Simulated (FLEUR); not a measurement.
# EuO: one coupling from two orders, and a test

Aim: get Heisenberg couplings of EuO from the energies of collinear orders, with pencil and paper, and test them on an order left out of the fit.

Program: FLEUR MaX-R8.1. Level of theory: LDA (VWN) with U = 4.02 eV, J = 0.7 eV on Eu f; all-electron FLAPW, Dirac cores, scalar-relativistic bands. Results are calculated unless marked as measured.

The experiments to compare with:

For EuO, rock salt (undoped EuO, earlier literature), “Growth of EuO single crystals at reduced temperatures” (2016, arxiv:1611.07465) quotes earlier work: ordering temperature (Curie temperature of pristine EuO) 69 K [literature value quoted for comparison].

## 1. Set-up

Symmetry: Fm-3m, No. 225, cubic system. The conventional cell has a = 5.144 Å, b = 5.144 Å, c = 5.144 Å, α = 90.00°, β = 90.00°, γ = 90.00°. Eu has 6 O at 2.57 Å nearest. Nearest to O lie 6 Eu at 2.57 Å. Farther neighbours and most contacts between anions are not listed.

Structure file:

```cif
data_structure
_symmetry_space_group_name_H-M 'Fm-3m'
_symmetry_Int_Tables_number 225
_cell_length_a 5.1439
_cell_length_b 5.1439
_cell_length_c 5.1439
_cell_angle_alpha 90.000
_cell_angle_beta 90.000
_cell_angle_gamma 90.000
_cell_volume 136.11
loop_
_atom_site_label
_atom_site_type_symbol
_atom_site_symmetry_multiplicity
_atom_site_Wyckoff_symbol
_atom_site_fract_x
_atom_site_fract_y
_atom_site_fract_z
_atom_site_occupancy
Eu1 Eu 4 a 0.00000 0.00000 0.00000 1
O1 O 4 b 0.50000 0.00000 0.00000 1
```

## 2. The parallel order

All energies count from this run. A Hubbard U acts on the open shell, since semilocal functionals spread its electrons too much.

The file n_mmp_mat seeds the f occupations with whole cubic orbitals by Hund's first rule, so that the U acts from the first pass. inpgen writes inp.xml from crystal.txt; cutoffs, mixing, functional, smearing and local orbitals are then set in the file. The k list default-1 (kpts.xml, not shown) is a Γ-centred 8×8×8 mesh; where the ranks do not divide the number of points, some are split in two of half the weight.

Contents of inp.xml:

```
<?xml version="1.0" encoding="UTF-8" standalone="no"?>
<fleurInput fleurInputVersion="0.39">
   <comment>
      EuO
   </comment>
   <calculationSetup>
      <cutoffs Kmax="3.6" Gmax="10.8" GmaxXC="10.8" numbands="0"/>
      <scfLoop itmax="130" minDistance="0.0001" maxIterBroyd="15" imix="Anderson" alpha="0.05" precondParam="0.0" spinf="2.0" sdNocoIR="T"/>
      <coreElectrons ctail="T" frcor="F" kcrel="0" coretail_lmax="0"/>
      <xcFunctional name="vwn" relativisticCorrections="F"/>
      <magnetism jspins="2"/>
      <soc l_soc="F" theta="0.0" phi="0.0" spav="F"/>
      <expertModes spex="0" secvar="F"/>
      <geometryOptimization l_f="F" forcealpha="1.0" forcemix="BFGS" epsdisp="0.00001" epsforce="0.00001"/>
      <ldaU l_linMix="F" mixParam="0.05" spinf="1.0"/>
   </calculationSetup>
   <cell>
      <bzIntegration valenceElectrons="23.0" mode="hist" fermiSmearingEnergy="0.00110248">
         <kPointListSelection listName="default-1"/>
         <xi:include xmlns:xi="http://www.w3.org/2001/XInclude" href="kpts.xml"> </xi:include>
      </bzIntegration>
      <xi:include xmlns:xi="http://www.w3.org/2001/XInclude" href="sym.xml"> </xi:include>
      <bulkLattice scale="1.0">
         <bravaisMatrix>
            <row-1>    0.0000000000000000     4.8602811061649698     4.8602811061649698</row-1>
            <row-2>    4.8602811061649698     0.0000000000000000     4.8602811061649698</row-2>
            <row-3>    4.8602811061649698     4.8602811061649698     0.0000000000000000</row-3>
         </bravaisMatrix>
      </bulkLattice>
   </cell>
   <atomSpecies>
      <species name="Europium (7.000" element="Eu" atomicNumber="63">
         <mtSphere radius="2.8" gridPoints="925" logIncrement="0.014"/>
         <atomicCutoffs lmax="10" lnonsphr="8"/>
         <electronConfig flipSpins="F">
            <coreConfig>(1s1/2) (2s1/2) (2p1/2) (2p3/2) (3s1/2) (3p1/2) (3p3/2) (4s1/2) (3d3/2) (3d5/2) (4p1/2) (4p3/2) (4d3/2) (4d5/2)</coreConfig>
            <valenceConfig>(5s1/2) (5p1/2) (5p3/2) (6s1/2) (4f5/2) (4f7/2)</valenceConfig>
            <stateOccupation state="(4f5/2)" spinUp="3.0" spinDown="0.0"/>
            <stateOccupation state="(4f7/2)" spinUp="4.0" spinDown="0.0"/>
         </electronConfig>
         <energyParameters s="6" p="6" d="5" f="4"/>
         <ldaU l="3" U="4.02" J="0.7" l_amf="F"/>
         <lo type="SCLO" l="0" n="5" eDeriv="0"/>
         <lo type="SCLO" l="1" n="5" eDeriv="0"/>
      </species>
      <species name="Oxygen (O)" element="O" atomicNumber="8">
         <mtSphere radius="1.71" gridPoints="565" logIncrement="0.019"/>
         <atomicCutoffs lmax="6" lnonsphr="4"/>
         <electronConfig flipSpins="F">
            <coreConfig>(1s1/2)</coreConfig>
            <valenceConfig>(2s1/2) (2p1/2) (2p3/2)</valenceConfig>
            <stateOccupation state="(2p1/2)" spinUp="0.666667" spinDown="0.666667"/>
            <stateOccupation state="(2p3/2)" spinUp="1.333333" spinDown="1.333333"/>
         </electronConfig>
         <energyParameters s="2" p="2" d="3" f="4"/>
      </species>
   </atomSpecies>
   <atomGroups>
      <atomGroup species="Europium (7.000">
         <relPos label="                   1">.0000000000 .0000000000 .0000000000</relPos>
         <force calculate="T" relaxXYZ="TTT"/>
      </atomGroup>
      <atomGroup species="Oxygen (O)">
         <relPos label="                   2">1.000/2.000 1.000/2.000 1.000/2.000</relPos>
         <force calculate="T" relaxXYZ="TTT"/>
      </atomGroup>
   </atomGroups>
   <output dos="F" band="F" slice="F">
      <bandDOS minEnergy="-.5*Htr" maxEnergy="0.5*Htr" sigma="0.015" storeEVData="T"/>
      <plotting iplot="0" polar="F">
         <plot TwoD="T" vec1="  1.0  0.0  0.0" vec2="  0.0  1.0  0.0" vec3="  0.0  0.0  1.0" zero="  0.0  0.0  0.0" file="plot"/>
      </plotting>
      <moessbauerParams electricFieldGradient="F" isomerShift="F" coreHyperfine="F" valenceHyperfine="F"/>
   </output>
</fleurInput>
```

Contents of crystal.txt:

```
EuO
&input film=F cartesian=F /
0.00000000000  2.57195000000  2.57195000000
2.57195000000  0.00000000000  2.57195000000
2.57195000000  2.57195000000  0.00000000000
1.8897261246
1.0 1.0 1.0

2
63 0.00000000000  0.00000000000  0.00000000000 : 7.000
8 0.50000000000  0.50000000000  0.50000000000

&kpt div1=8 div2=8 div3=8 gamma=T /
```

The run is started by

```
$ OMP_NUM_THREADS=1 inpgen -f crystal.txt > inpgen.log  # inp.xml is then edited as shown
$ OMP_NUM_THREADS=1 mpirun -n 4 fleur_MPI > fleur.log
```

The log of the run:

```text
Welcome to FLEUR        (www.flapw.de)
      MaX-Release 8.1          (www.max-centre.eu)

 ========== k-point set info ==========
 Selected k-point list: default-1
 k-point list type: mesh
 0 x 0 x 0
 Number of k points: 32

 [... set-up left out ...]
 Iteration:     1   Distance:      23.43378368 me/bohr^3
 Iteration:     2   Distance:      16.83637831 me/bohr^3
 Iteration:     3   Distance:       9.35247374 me/bohr^3
 Iteration:     4   Distance:       6.32012550 me/bohr^3
 Iteration:     5   Distance:       5.56860371 me/bohr^3
[...]
[... left out ...]
            <freeEnergy value="-10920.0546120014"/>
            <extrapolationTo0K value="-10920.0545874734"/>
         </totalEnergy>
         [... left out ...]
         <ldaUDensityMatrixConvergence>
            <distance spin="1" distance="0.000000"/>
            <distance spin="2" distance="0.000000"/>
         </ldaUDensityMatrixConvergence>
         <densityConvergence units="me/bohr^3">
            <chargeDensity spin="1" distance="0.0000261470"/>
            <chargeDensity spin="2" distance="0.0000223675"/>
            <overallChargeDensity distance="0.0000226744"/>
            <spinDensity distance="0.0000430560"/>
         </densityConvergence>
      </iteration>
```

The job ended after 14 s (4 MPI ranks of Arm Neoverse N1, shared host; peak memory 0.2 GiB).

Spin moment in the muffin-tin sphere by atom:

| atom | spin moment in the muffin-tin sphere (μB) |
| --- | --- |
| Eu1 | 6.90 |
| O2 | -0.09 |

Numbers from this step:

```
free energy                                                       : -297149.8239 eV
program's band gap on this mesh (in a metal only a level spacing) : 0.02340 eV
magnetization                                                     : 7 μB
final state                                                       : ferromagnetic, with opposed induced moments
```

After 20 cycles the largest moment stands at 6.90 μB.

## 3. The orders used for the fit

The other orders were run with the same settings, on meshes that hold the same points. Free energies are divided by the number of Eu atoms; q is in fractions of the reciprocal vectors of the first run's cell.

| order | atoms | mesh | free energy (eV) | eV per Eu | largest moment (μB) |
| --- | --- | --- | --- | --- | --- |
| F + | 2 | 8×8×8 | -297149.8239 | -297149.8239 | 6.90 |
| AF q=(0,1/2,1/2) +- | 4 | 8×4×8 | -594299.5798 | -297149.7899 | 6.84 |

## 4. Counting neighbours

With E = −Σ J e_i·e_j over ordered pairs of unit vectors, turning a neighbour from parallel to opposed costs 2J a Eu atom. So an order lies 2 Σ n J over the parallel one, n being the opposed neighbours in each shell.

| shell | distance (Å) | neighbours | opposed in AF q=(0,1/2,1/2) +- | opposed in AF q=(0,0,1/2) +- |
| --- | --- | --- | --- | --- |
| J1 | 3.64 | 12 | 8 | 6 |
| J2 | 5.14 | 6 | 0 | 6 |

Only J1 is kept.

## 5. Solving

```
2 × 8 × J1 = +34.0 meV    (AF q=(0,1/2,1/2) +-)
J1 = +2.12 meV
```

## 6. The test

The couplings now give the orders that were left out:

```
2 × 6 × (+2.12) = +25.4 meV    (AF q=(0,0,1/2) +-)
```

The runs themselves:

| order | atoms | mesh | free energy (eV) | eV per Eu | largest moment (μB) | over the parallel order (meV) | foretold (meV) |
| --- | --- | --- | --- | --- | --- | --- | --- |
| AF q=(0,0,1/2) +- | 4 | 8×8×4 | -594299.5798 | -297149.7899 | 6.85 | +34.0 | +25.4 |

## 7. One more shell

One try is to add the next shell, though changing moments can also cause the miss. Both differences then fix both couplings, and no order is left for a test.

```
2 × 8 × J1 = +34.0 meV    (AF q=(0,1/2,1/2) +-)
2 × 6 × J1 + 2 × 6 × J2 = +34.0 meV    (AF q=(0,0,1/2) +-)
J1 = +2.12 meV
J2 = +0.71 meV
```

## 8. Mean-field temperature

```
gain of F + over disorder = (12 − 2 × 0) × (+2.12) + (6 − 2 × 0) × (+0.71) = 29.7 meV
T = 2 × 29.7 / (3 × 0.08617) = 230 K
```

## 9. Results

```yaml
effective_coupling_of_the_reversed_pairs_counted_on_j1_eu_eu_at_3p64_a: 2.12 meV
largest_miss_on_the_orders_left_out: 8.6 meV
j1_with_two_shells: 2.12 meV
j2_with_two_shells: 0.71 meV
mean_field_ordering_temperature: 230 K
```

What this shows: The model misses the order left out by 8.6 meV, 25 % of the largest distance from the parallel order, so it holds only roughly. With the next shell added the couplings are J1 = +2.12 and J2 = +0.71 meV, untested. The largest moments of the orders differ by 0.90 % of the greatest. One difference fixes one number: it sums all reversed shells and need not be the coupling of the nearest one, even in sign. Mean field overstates the temperature of the model, and classical spins understate it for small quantum spins, by up to the factor (S+1)/S. The f shell is half filled, so the spin-only picture is fair.

Computed beside measured:

| quantity | measured | LDA (VWN) with U = 4.02 eV, J = 0.7 eV on Eu f |
| --- | --- | --- |
| ordering temperature (mean field) (K) | 69 | 230 (+233.0 %) |

Measured values from arxiv:1611.07465 (2016).

How well it matches: The ordering temperature is off by +233.0 %: a clear miss. No cell relaxation is part of this session.

[Logs and program files are shortened in this print: banners, set-up blocks, solver, clock and traceback lines can be left out without a mark of their own.]

[Logs are printed without paths, hosts, clocks, repeated set-up lines and the standing remarks that a program may print on its own settings, such as how far it seeks lower states.]

[Hosts, paths, dates, database ids (printed as entryN), source tags and the programs' standing remarks are cut or masked in the printed files.]

[Where a cell is said to come from a database of computed structures, the database is the Materials Project.]
